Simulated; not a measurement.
**Collinear magnetic orders of MnS (Browneite) in F-43m, not its usual structure**

Aim: find out whether MnS (Browneite) in F-43m, not its usual structure carries moments, and which collinear order costs least.

Program: an electronic-structure code. Level of theory: PBEsol with U = 4 eV on Mn d; plane-wave spin-polarised DFT, collinear, PAW, self-consistent single point; PAW set soft_1. Results are calculated unless marked as measured.

## 1. Set-up

Symmetry: F-43m, No. 216, cubic system. The conventional cell has a = 5.600 Å, b = 5.600 Å, c = 5.600 Å, α = 90.00°, β = 90.00°, γ = 90.00°. Mn has 4 S at 2.42 Å nearest. S has 4 Mn at 2.42 Å nearest. Farther neighbours and most contacts between anions are not listed.

## 2. Start 1: ferro +

The density is converged from the given moments; the state reached depends on that start.

All moments start parallel, the simplest order.

input.yaml reads:

```yaml
crystal:
  lattice:
    - [0.0, 2.8, 2.8]
    - [2.8, 0.0, 2.8]
    - [2.8, 2.8, 0.0]
  atoms:
    - { symbol: Mn, position: [0.0, 0.0, 0.0], spin: 4.5 }
    - { symbol: S, position: [0.25, 0.25, 0.25] }
magnetization:
  spin_polarized: true
kpoints:
  mp_grid: { grid: [8, 8, 8] }
hamiltonian:
  xc: pbesol
  hubbard: { sites: [{ species: Mn, l: d, u_eff: 4.0 }] }
  pseudopotentials: { kind: paw, paw: { folder: soft_1 }, xc_functional: pbe }
scf:
  occupations: { method: fermi_dirac, width: 0.05 }
checkpoint:
  write: ground.run
  compress: false
  write_wavefunctions: false
  write_every: 100000
```

Run with:

```console
$ dft run input.yaml --threads 4 --pin off --max-ram 8192MiB --backend cpu --events-out ev --progress --plain --runs-dir out
```

Numbers of over 12 decimals in the logs are rounded to 6 here.

Output:

```text
Mn: projections on atomic orbitals take those of the free atom [Ne] 3s2 3p6 3d5 4s2, of charge +0.00 (hamiltonian.pseudopotentials.projection_atoms); the dataset's partial waves leave at most 9.1e-7 of an orbital's norm unspanned inside its sphere
S: projections on atomic orbitals take those of the free atom [Ne] 3s2 3p4, of charge +0.00 (hamiltonian.pseudopotentials.projection_atoms); the dataset's partial waves leave at most 1.5e-7 of an orbital's norm unspanned inside its sphere
Engine: dft, aarch64-unknown-linux-gnu
Pseudopotentials: kind: paw
Pseudopotential: Mn, paw, valence charge 15, recommended cutoff 420 eV (normal), soft_1/Mn.paw
Pseudopotential: S, paw, valence charge 6, recommended cutoff 420 eV (normal), soft_1/S.paw
Functional definition: PBEsol
  exchange = pbesol_x
  correlation = pbesol_c
Crystal: 2 atoms, lattice volume = 43.904 Å³
Basis set: ecut = 420 eV, 869 PW (Γ)
Bands: 17, of which v1, the nominal top of the filled ones, is band 11 counted from 1 (10 counted from 0)
Symmetry: 24 space group operations
Space group: F-43m (ITA 216), of the structure as read, at distance tolerance 3.5e-5 Å
Magnetic group: BNS 216.74 (UNI 1576), of the structure as read, at distance tolerance 3.5e-5 Å
k-points: 29 of 512 (time reversal used)
Non-local potential: Mn, projectors of the file, l = 0: 3, l = 1: 2, l = 2: 3, l = 3: 1
Non-local potential: S, projectors of the file, l = 0: 2, l = 1: 2, l = 2: 1
PAW form: soft (Blöchl's): semilocal exchange-correlation on the pseudo side does not see the compensation charge
PAW frozen core: Mn, regenerated for the run's functional, and the local potential with it (the file was generated under x = pbe(κ = 0.804, μ = 0.219515), c = pbe(β = 0.066725))
PAW frozen core: S, regenerated for the run's functional, and the local potential with it (the file was generated under x = pbe(κ = 0.804, μ = 0.219515), c = pbe(β = 0.066725))
PAW one-centre angular grid: Mn, 590 points (default); XC on 64 Gauss nodes
PAW one-centre angular grid: S, 110 points (default); XC on 64 Gauss nodes
Initial density: superposition of atomic densities (chi_scale 0.1, normalization cell, long waves kept (reshape's long-wave potential 0.00 eV rms))
Starting moments: Σ|m| = 4.5 μB on 1 of 2 sites
Initial wavefunctions: pseudopotential atomic-orbital guess
Functional: x = pbesol(κ = 0.804, μ = 0.123457), c = pbesol(β = 0.046)
SCF iter   1: F=—  HF=-4753.686078 eV  |F-HF|=—  |Δ(HF+E_count)|=         —  Δρ=5.13e-2 (↑5.13e-2 ↓2.85e-2)  dr2=2.03e0  dr2_m=1.69e-1  M=5.000 μB ∫|m|=5.000 μB  β_m=1.00  ethr=3.10e-3  ⟨swp⟩=6.0  Hψ=5577  notcnv=0
preconditioner: auto → none  [insulator: Δε(μ)=0.784 eV  Ē_g=10.430 eV  σ=0.050 eV  W_gap=1.00  n_scr=14 (ndim 8)  ℏωp=20.2 eV  f_vac=0.000  D(μ)=0.00/eV (n_scr^D=0)  ε∞_Penn≈4.8]
SCF iter   2: F=—  HF=-4753.450890 eV  |F-HF|=—  |Δ(HF+E_count)|=   2.35e-1  Δρ=1.04e-2 (↑9.59e-3 ↓1.04e-2)  dr2=1.61e-1  dr2_m=7.48e-3  M=5.000 μB ∫|m|=5.000 μB  β_m=1.00  ethr=3.10e-3  ⟨swp⟩=2.7  Hψ=2315  notcnv=0  defer=61
SCF iter   3: F=—  HF=-4753.525785 eV  |F-HF|=—  |Δ(HF+E_count)|=   7.49e-2  Δρ=5.80e-3 (↑5.80e-3 ↓5.35e-3)  dr2=4.42e-2  dr2_m=5.58e-4  M=5.000 μB ∫|m|=5.000 μB  β_m=1.00  ethr=7.66e-4  ⟨swp⟩=2.5  Hψ=1585  notcnv=0  defer=61
SCF iter   4: F=—  HF=-4753.565991 eV  |F-HF|=—  |Δ(HF+E_count)|=   4.02e-2  Δρ=2.35e-3 (↑2.35e-3 ↓1.86e-3)  dr2=4.34e-3  dr2_m=1.31e-4  M=5.000 μB ∫|m|=5.000 μB  β_m=0.30  ethr=2.11e-4  ⟨swp⟩=2.4  Hψ=1549  notcnv=0  defer=61
Mixer restart at iter 4: flushing history
spin-set hold released at iteration 4 (site moments contracting): the magnetisation degrees of freedom join the quasi-Newton model from the next iteration; the mixer history was flushed
SCF iter   5: F=—  HF=-4753.587623 eV  |F-HF|=—  |Δ(HF+E_count)|=   2.16e-2  Δρ=1.57e-3 (↑1.57e-3 ↓1.21e-3)  dr2=1.66e-3  dr2_m=1.05e-4  M=5.000 μB ∫|m|=5.000 μB  β_m=0.64  ethr=2.06e-5  ⟨swp⟩=2.0  Hψ=1311  notcnv=0  defer=61
SCF iter   6: F=—  HF=-4753.609591 eV  |F-HF|=—  |Δ(HF+E_count)|=   2.20e-2  Δρ=6.76e-4 (↑6.76e-4 ↓5.29e-4)  dr2=7.91e-4  dr2_m=6.82e-6  M=5.000 μB ∫|m|=5.000 μB  β_m=0.53  ethr=7.88e-6  ⟨swp⟩=2.0  Hψ=1743  notcnv=0  defer=61
SCF iter   7: F=—  HF=-4753.609355 eV  |F-HF|=—  |Δ(HF+E_count)|=   2.36e-4  Δρ=2.86e-4 (↑2.86e-4 ↓1.38e-4)  dr2=3.52e-5  dr2_m=1.09e-5  M=5.000 μB ∫|m|=5.000 μB  β_m=0.48  ethr=3.77e-6  ⟨swp⟩=2.4  Hψ=1452  notcnv=0  defer=61
SCF iter   8: F=—  HF=-4753.609350 eV  |F-HF|=—  |Δ(HF+E_count)|=   4.90e-6  Δρ=9.40e-5 (↑9.40e-5 ↓7.66e-5)  dr2=1.07e-6  dr2_m=2.65e-6  M=5.000 μB ∫|m|=5.000 μB  β_m=0.68  ethr=1.68e-7  ⟨swp⟩=2.0  Hψ=1437  notcnv=0  defer=61
SCF iter   9: F=—  HF=-4753.609352 eV  |F-HF|=—  |Δ(HF+E_count)|=   2.42e-6  Δρ=3.13e-5 (↑3.13e-5 ↓1.40e-5)  dr2=1.78e-7  dr2_m=1.77e-7  M=5.000 μB ∫|m|=5.000 μB  β_m=0.70  ethr=5.11e-9  ⟨swp⟩=2.0  Hψ=1529  notcnv=0  defer=61
SCF iter  10: F=-4753.609352 eV  HF=-4753.609352 eV  |F-HF|=8.67e-9  |Δ(HF+E_count)|=   1.05e-7  Δρ=4.34e-6 (↑4.34e-6 ↓4.05e-6)  dr2=5.05e-10  dr2_m=6.78e-9  M=5.000 μB ∫|m|=5.000 μB  ethr=4.76e-10  ⟨swp⟩=3.0  Hψ=2261  notcnv=0
SCF 1 converged in 10 iterations: F = -4753.609352 eV  dr2 = 5.05e-10
  greatest PAW one-centre occupation: 1.000 electrons in one spin orbital (limit 2), on the Mn atom at site 0 (counted from 0), in its partial waves of l = 1
SCF converged after 10 iterations
Magnetization: 5.0000 μB (13.0000 up, 8.0000 down)
Absolute magnetization: 5.0000 μB (∫|ρ↑−ρ↓|, with the PAW one-centre terms)
Spin contamination: 0.0137 ħ² per cell (⟨S²⟩ above its minimum at these occupations)
Per-site moments (μB) at R_I (Å): [(4.342050, 1.000259), (0.047713, 1.000259)]
Free energy (F): -4753.609352 eV
Harris-Foulkes:  -4753.609352 eV  (|F-HF|=8.67e-9)
Internal energy: -4753.609352 eV  (E = F + TS)
E sigma→0 (E₀):  -4753.609352 eV
Entropy (-TS):   -0.000000 eV (-0.000 meV/atom)
Fermi energy:    7.656611 eV
--- Per-component energies (eV) ---
  E_band       = -370.642759
  E_kinetic    = 417.547428
  E_local      = -3024.325602  (includes V_loc(G=0)·N_el)
  E_nonlocal   = 501.068932
  E_hartree    = 1162.407714
  E_xc         = -193.644710
  E_vxc        = -218.031756  (∫ρ·V_xc dr)
  E_hubbard    = 0.562698  (on-site DFT+U / exact-exchange correction)
  E_vhub       = -9.350745  (the Hubbard potential's part of the band-sum identity)
  E_paw        = -1893.360347  (= ΣΔE_a)
  E_vpaw       = -362.367081  (= ΣTr[D̂ρ^β])
  E_aug_tail   = 0.000098  (compensation charges beyond the density's cutoff)
  E_ewald      = -1724.097164
  E_core_change = 0.231600  (= ΣΔE_core)
  E_smearing   = -0.000000  (= −TS)
  E_closure    = 0.000000  (closes the sum)
  Σ components = -4753.609352   (vs F -4753.609352, Δ=0.00e0)
Occupation matrices written to <dir>
```

Run time: 1.2 s. Hardware: 4 threads of Arm Neoverse V2, shared host; peak memory 0.33 GiB.

The column dr2 measures how far the density is from self-consistency, as an energy; F and HF (Harris–Foulkes) agree once it is small.

Site moment by atom:

| atom | site moment (μB) |
| --- | --- |
| Mn1 | 4.34 |
| S2 | 0.05 |

The run ends ferromagnetic, with moments up to 4.34 μB.

## 3. Run 2 (antiferro q=(0,1/2,1/2) +−)

Wavevectors q are in fractions of the reciprocal vectors of the first cell as typed.

Now an order with opposed moments, at the same cutoff and smearing.

The shells start from the occupation matrices of the lowest run so far, in the hope that the orders share one orbital state.

This order needs a doubled cell of 4 atoms.

input.yaml reads:

```yaml
crystal:
  lattice:
    - [0.0, 2.8, 2.8]
    - [5.6, 0.0, 5.6]
    - [5.6, 2.8, 2.8]
  atoms:
    - { symbol: Mn, position: [0.0, 0.0, 0.0], spin: 4.5 }
    - { symbol: Mn, position: [0.0, 0.5, 0.0], spin: -4.5 }
    - { symbol: S, position: [0.25, 0.0, 0.25] }
    - { symbol: S, position: [0.25, 0.5, 0.25] }
magnetization:
  spin_polarized: true
kpoints:
  mp_grid: { grid: [8, 4, 8] }
hamiltonian:
  xc: pbesol
  hubbard:
    occupation_matrices:
      a0_more:
        matrix:
          - [0.9961, 0.0, 0.0, 0.0, 0.0]
          - [0.0, 0.9925, 0.0, 0.0, 0.0]
          - [0.0, 0.0, 0.9925, 0.0, 0.0]
          - [0.0, 0.0, 0.0, 0.9961, 0.0]
          - [0.0, 0.0, 0.0, 0.0, 0.9925]
      a0_less:
        matrix:
          - [0.0245, 0.0, 0.0, 0.0, 0.0]
          - [0.0, 0.0732, 0.0, 0.0, 0.0]
          - [0.0, 0.0, 0.0732, 0.0, 0.0]
          - [0.0, 0.0, 0.0, 0.0245, 0.0]
          - [0.0, 0.0, 0.0, 0.0, 0.0732]
    sites:
      - { site: 0, l: d, u_eff: 4.0, starting_ns: [{ spin: up, occupation_matrix: a0_more }, { spin: down, occupation_matrix: a0_less }] }
      - { site: 1, l: d, u_eff: 4.0, starting_ns: [{ spin: up, occupation_matrix: a0_less }, { spin: down, occupation_matrix: a0_more }] }
  pseudopotentials: { kind: paw, paw: { folder: soft_1 }, xc_functional: pbe }
scf:
  occupations: { method: fermi_dirac, width: 0.05 }
  lower_state_search: "off"
checkpoint:
  write: ground.run
  compress: false
  write_wavefunctions: false
  write_every: 100000
```

Output:

```text
[...]
Crystal: 4 atoms, lattice volume = 87.808 Å³
Basis set: ecut = 420 eV, 1715 PW (Γ)
Bands: 31, of which v1, the nominal top of the filled ones, is band 21 counted from 1 (20 counted from 0)
Symmetry: 8 space group operations
[...]
k-points: 39 of 256 (time reversal used)
[...]
Starting moments: Σ|m| = 9 μB on 2 of 4 sites
Starting magnetic order: antiferromagnet; a translation exchanges its spin sublattices: spin-degenerate at every k-point
[...]
SCF iter   1: F=—  HF=-9507.753904 eV  |F-HF|=—  |Δ(HF+E_count)|=         —  Δρ=4.20e-2 (↑4.20e-2 ↓4.20e-2)  dr2=4.80e0  dr2_m=2.10e-1  M=0.000 μB ∫|m|=9.212 μB  β_m=1.00  ethr=3.10e-3  ⟨swp⟩=6.5  Hψ=5513  notcnv=0  defer=4
[...]
spin=Collinear: Resta preconditioning applied to the charge; magnetization (m = ρ↑ − ρ↓) channel mixes plain (no charge-response kernel on spin).
SCF iter   2: F=—  HF=-9507.400926 eV  |F-HF|=—  |Δ(HF+E_count)|=   3.53e-1  Δρ=1.67e-2 (↑1.67e-2 ↓1.67e-2)  dr2=8.66e-1  dr2_m=4.90e-2  M=0.000 μB ∫|m|=9.478 μB  β_m=1.00  ethr=3.10e-3  ⟨swp⟩=3.0  Hψ=2727  notcnv=0  defer=116
[...]
SCF iter  13: F=-9507.419331 eV  HF=-9507.419331 eV  |F-HF|=1.69e-9  |Δ(HF+E_count)|=   1.07e-7  Δρ=1.69e-6 (↑1.69e-6 ↓1.69e-6)  dr2=8.16e-9  dr2_m=3.62e-10  M=0.000 μB ∫|m|=9.632 μB  ethr=2.06e-10  ⟨swp⟩=1.0  Hψ=2903  notcnv=0
SCF 1 converged in 13 iterations: F = -9507.419331 eV  dr2 = 8.16e-9
[...]
SCF converged after 13 iterations
an eigenvalue changed by more than its tolerance at an iteration that met the thresholds in force, so the SCF went on 1 time: the last check found none over its tolerance
Magnetization: 0.0000 μB (21.0000 up, 21.0000 down)
Absolute magnetization: 9.6315 μB (∫|ρ↑−ρ↓|, with the PAW one-centre terms)
[...]
Per-site moments (μB) at R_I (Å): [(4.269390, 1.000259), (-4.269390, 1.000259), (7.695501120958457e-18, 1.000259), (1.7522315146476555e-16, 1.000259)]
Free energy (F): -9507.419331 eV
[...]
Internal energy: -9507.419331 eV  (E = F + TS)
E sigma→0 (E₀):  -9507.419331 eV
Fermi energy:    7.332272 eV
[...]
--- Specified on-site occupations, and those of the state reported ---
  electrons in the specified blocks: 10.4766 specified, 10.5573 found
  site 0 (l=d) ↓: largest change of an orbital's occupation 0.0171; electrons 0.2686 specified, 0.3185 found; spectral distance 0.0242
  site 1 (l=d) ↑: largest change of an orbital's occupation 0.0171; electrons 0.2686 specified, 0.3185 found; spectral distance 0.0242
[...]
Occupation matrices written to <dir>
```

Wall time 3.3 s (4 threads); peak memory 0.48 GiB.

Site moment by atom:

| atom | site moment (μB) |
| --- | --- |
| Mn1 | 4.27 |
| Mn2 | -4.27 |
| S3 | 0.00 |
| S4 | 0.00 |

The run ends antiferromagnetic, with moments up to 4.27 μB, 50.2 meV an atom below the first run in free energy.

## 4. Order 3, typed as antiferro q=(0,0,1/2) +−

A self-consistent run from these starting moments shows which magnetic state they lead to.

The shells start from the occupation matrices of the lowest run so far, in the hope that the orders share one orbital state.

The cell is doubled to 4 atoms to hold this order.

This run holds the same structure in another cell (b 7.920 → 3.960 Å, c 6.859 → 7.920 Å, α 30.0 → 60.0°, β 54.7 → 60.0°).

input.yaml reads:

```yaml
crystal:
  lattice:
    - [0.0, 2.8, 2.8]
    - [2.8, 0.0, 2.8]
    - [5.6, 5.6, 0.0]
  atoms:
    - { symbol: Mn, position: [0.0, 0.0, 0.0], spin: 4.5 }
    - { symbol: Mn, position: [0.0, 0.0, 0.5], spin: -4.5 }
    - { symbol: S, position: [0.25, 0.25, 0.125] }
    - { symbol: S, position: [0.25, 0.25, 0.625] }
magnetization:
  spin_polarized: true
kpoints:
  mp_grid: { grid: [8, 8, 4] }
hamiltonian:
  xc: pbesol
  hubbard:
    occupation_matrices:
      a0_more:
        matrix:
          - [0.9955, 0.0, 0.0, -0.0001, 0.0]
          - [0.0, 0.9902, 0.0, 0.0, 0.0]
          - [0.0, 0.0, 0.9886, 0.0, 0.0]
          - [-0.0001, 0.0, 0.0, 0.9956, 0.0]
          - [0.0, 0.0, 0.0, 0.0, 0.9902]
      a0_less:
        matrix:
          - [0.0317, 0.0, 0.0, 0.0017, 0.0]
          - [0.0, 0.0834, 0.0, 0.0, 0.0]
          - [0.0, 0.0, 0.0903, 0.0, 0.0]
          - [0.0017, 0.0, 0.0, 0.0297, 0.0]
          - [0.0, 0.0, 0.0, 0.0, 0.0834]
    sites:
      - { site: 0, l: d, u_eff: 4.0, starting_ns: [{ spin: up, occupation_matrix: a0_more }, { spin: down, occupation_matrix: a0_less }] }
      - { site: 1, l: d, u_eff: 4.0, starting_ns: [{ spin: up, occupation_matrix: a0_less }, { spin: down, occupation_matrix: a0_more }] }
  pseudopotentials: { kind: paw, paw: { folder: soft_1 }, xc_functional: pbe }
scf:
  occupations: { method: fermi_dirac, width: 0.05 }
  lower_state_search: "off"
checkpoint:
  write: ground.run
  compress: false
  write_wavefunctions: false
  write_every: 100000
```

Output:

```text
[...]
Free energy (F): -9507.373070 eV
[...]
Internal energy: -9507.373070 eV  (E = F + TS)
E sigma→0 (E₀):  -9507.373070 eV
Fermi energy:    7.571992 eV
[...]
--- Specified on-site occupations, and those of the state reported ---
  electrons in the specified blocks: 10.5572 specified, 10.5387 found
[...]
Occupation matrices written to <dir>
[key lines of the parts left out:]
SCF converged after 13 iterations
Magnetization: 0.0000 μB (21.0000 up, 21.0000 down)
```

Wall time 10 s (4 threads); peak memory 0.76 GiB.

Site moment by atom:

| atom | site moment (μB) |
| --- | --- |
| Mn1 | 4.29 |
| Mn2 | -4.29 |
| S3 | 0.02 |
| S4 | -0.02 |

The run ends antiferromagnetic, with moments up to 4.29 μB, 38.6 meV an atom below the first run in free energy.

## 5. Order 4, typed as ferro +

The same order again, its shells started from the orbital state of the lowest run.

Changes to input.yaml since step 4:

```diff
@@ -4,8 +4,6 @@
     - [2.8, 0.0, 2.8]
-    - [5.6, 5.6, 0.0]
+    - [2.8, 2.8, 0.0]
   atoms:
     - { symbol: Mn, position: [0.0, 0.0, 0.0], spin: 4.5 }
-    - { symbol: Mn, position: [0.0, 0.0, 0.5], spin: -4.5 }
-    - { symbol: S, position: [0.25, 0.25, 0.125] }
-    - { symbol: S, position: [0.25, 0.25, 0.625] }
+    - { symbol: S, position: [0.25, 0.25, 0.25] }
 magnetization:
@@ -13,3 +11,3 @@
 kpoints:
-  mp_grid: { grid: [8, 8, 4] }
+  mp_grid: { grid: [8, 8, 8] }
 hamiltonian:
@@ -34,3 +32,2 @@
       - { site: 0, l: d, u_eff: 4.0, starting_ns: [{ spin: up, occupation_matrix: a0_more }, { spin: down, occupation_matrix: a0_less }] }
-      - { site: 1, l: d, u_eff: 4.0, starting_ns: [{ spin: up, occupation_matrix: a0_less }, { spin: down, occupation_matrix: a0_more }] }
   pseudopotentials: { kind: paw, paw: { folder: soft_1 }, xc_functional: pbe }
```

Output:

```text
[...]
Crystal: 2 atoms, lattice volume = 43.904 Å³
Basis set: ecut = 420 eV, 869 PW (Γ)
Bands: 17, of which v1, the nominal top of the filled ones, is band 11 counted from 1 (10 counted from 0)
Symmetry: 4 space group operations
k-points: 95 of 512 (time reversal used)
[...]
Starting moments: Σ|m| = 4.5 μB on 1 of 2 sites
[...]
Free energy (F): -4753.609352 eV
[...]
Internal energy: -4753.609352 eV  (E = F + TS)
E sigma→0 (E₀):  -4753.609352 eV
Entropy (-TS):   -0.000000 eV (-0.000 meV/atom)
Fermi energy:    7.656600 eV
[...]
--- Specified on-site occupations, and those of the state reported ---
  electrons in the specified blocks: 5.2786 specified, 5.2381 found
[...]
Occupation matrices written to <dir>
[key lines of the parts left out:]
SCF converged after 10 iterations
Magnetization: 5.0000 μB (13.0000 up, 8.0000 down)
```

It took 3.1 s on 4 threads; peak memory 0.45 GiB; 11 s of CPU time.

The run ends ferromagnetic, with moments up to 4.34 μB.

It ends on the same state as the earlier run of this order.

## 6. Energies of the orders

Lowest of the starts tried; no proof of the ground state. Ranking, by row:

| typed order | final state | order kept | energy over the lowest (meV an atom) | energy (meV a magnetic atom) | largest moment (μB) | net moment (μB a cell) | atoms |
| --- | --- | --- | --- | --- | --- | --- | --- |
| antiferro q=(0,1/2,1/2) +- | antiferromagnetic | yes | 0 | 0 | 4.269 | 0 | 4 |
| antiferro q=(0,0,1/2) +- | antiferromagnetic | yes | 11.56 | 23.13 | 4.286 | 0 | 4 |
| ferro + | ferromagnetic | yes | 50.16 | 100.3 | 4.342 | 5 | 2 |

## 7. Against a Heisenberg model

Couplings from a run on the lowest state (constrained moments), the nearest shells, then any above a tenth of the largest J:

| pair | distance (Å) | mean J (meV) | range within the shell (meV) |
| --- | --- | --- | --- |
| Mn–Mn | 3.96 | -5.81 | 0.20 |
| Mn–Mn | 5.60 | -0.0847 | 0.054 |
| Mn–Mn | 6.86 | 0.0341 | 0 |
| Mn–Mn | 7.92 | 0.0146 | 0.018 |
| Mn–Mn | 8.85 | -8.8e-4 | 0 |
| Mn–Mn | 9.70 | 5.3e-4 | 0 |
| Mn–Mn | 10.48 | -2.1e-4 | 0 |

With E = −Σ J e·e over ordered pairs, summed pair by pair out to 11.20 Å, the orders cost (meV a magnetic atom):

| typed order | self-consistent | from the couplings |
| --- | --- | --- |
| antiferro q=(0,1/2,1/2) +- | 0.0 | 0.0 |
| antiferro q=(0,0,1/2) +- | 23.1 | 21.0 |
| ferro + | 100.3 | 90.9 |

## 8. What came out

```json
{"lowest state found": "antiferromagnetic (typed antiferro q=(0,1/2,1/2) +−)", "largest site moment in that state": "4.27 μB", "net moment a cell in that state": "0 μB", "next state": "antiferromagnetic, 23.1 meV a magnetic atom higher"}
```

In words: Of the runs that finished, the antiferromagnetic state from the start «antiferro q=(0,1/2,1/2) +−» lies lowest, with moments up to 4.27 μB, 23 meV a magnetic atom below the next, another antiferromagnetic state. The moments on Mn change by no more than 2 % between the orders, so they keep their size. A coupling run on the lowest state with moments reads a negative rotation (-4.3 meV a cell at q = (-0.50, -0.50, 0.00) of its cell, a point of a coarse mesh), so another order, collinear or not, may lie lower; for orders in the ranking the self-consistent energies outweigh this reading. The couplings rank the orders as the self-consistent runs do; the largest miss is 9.39 meV, on an order at 100 meV.

What this leaves open: Only 3 distinct end states were reached, which is no proof of the ground state: further patterns and wavevectors are not in the ranking. The cell is a database entry; whether it is the phase that this substance takes at low temperature was not checked, so the results belong to this structure alone. The program's own search for lower states was off in the run that this rests on.

[Logs and program files are shortened in this print: banners, set-up blocks, solver, clock and traceback lines can be left out without a mark of their own.]

[Logs are printed without paths, hosts, clocks, repeated set-up lines and the standing remarks that a program may print on its own settings, such as how far it seeks lower states.]

[Hosts, paths, dates, database ids (printed as entryN), source tags and the programs' standing remarks are cut or masked in the printed files.]

[Where a cell is said to come from a database of computed structures, the database is the Materials Project.]
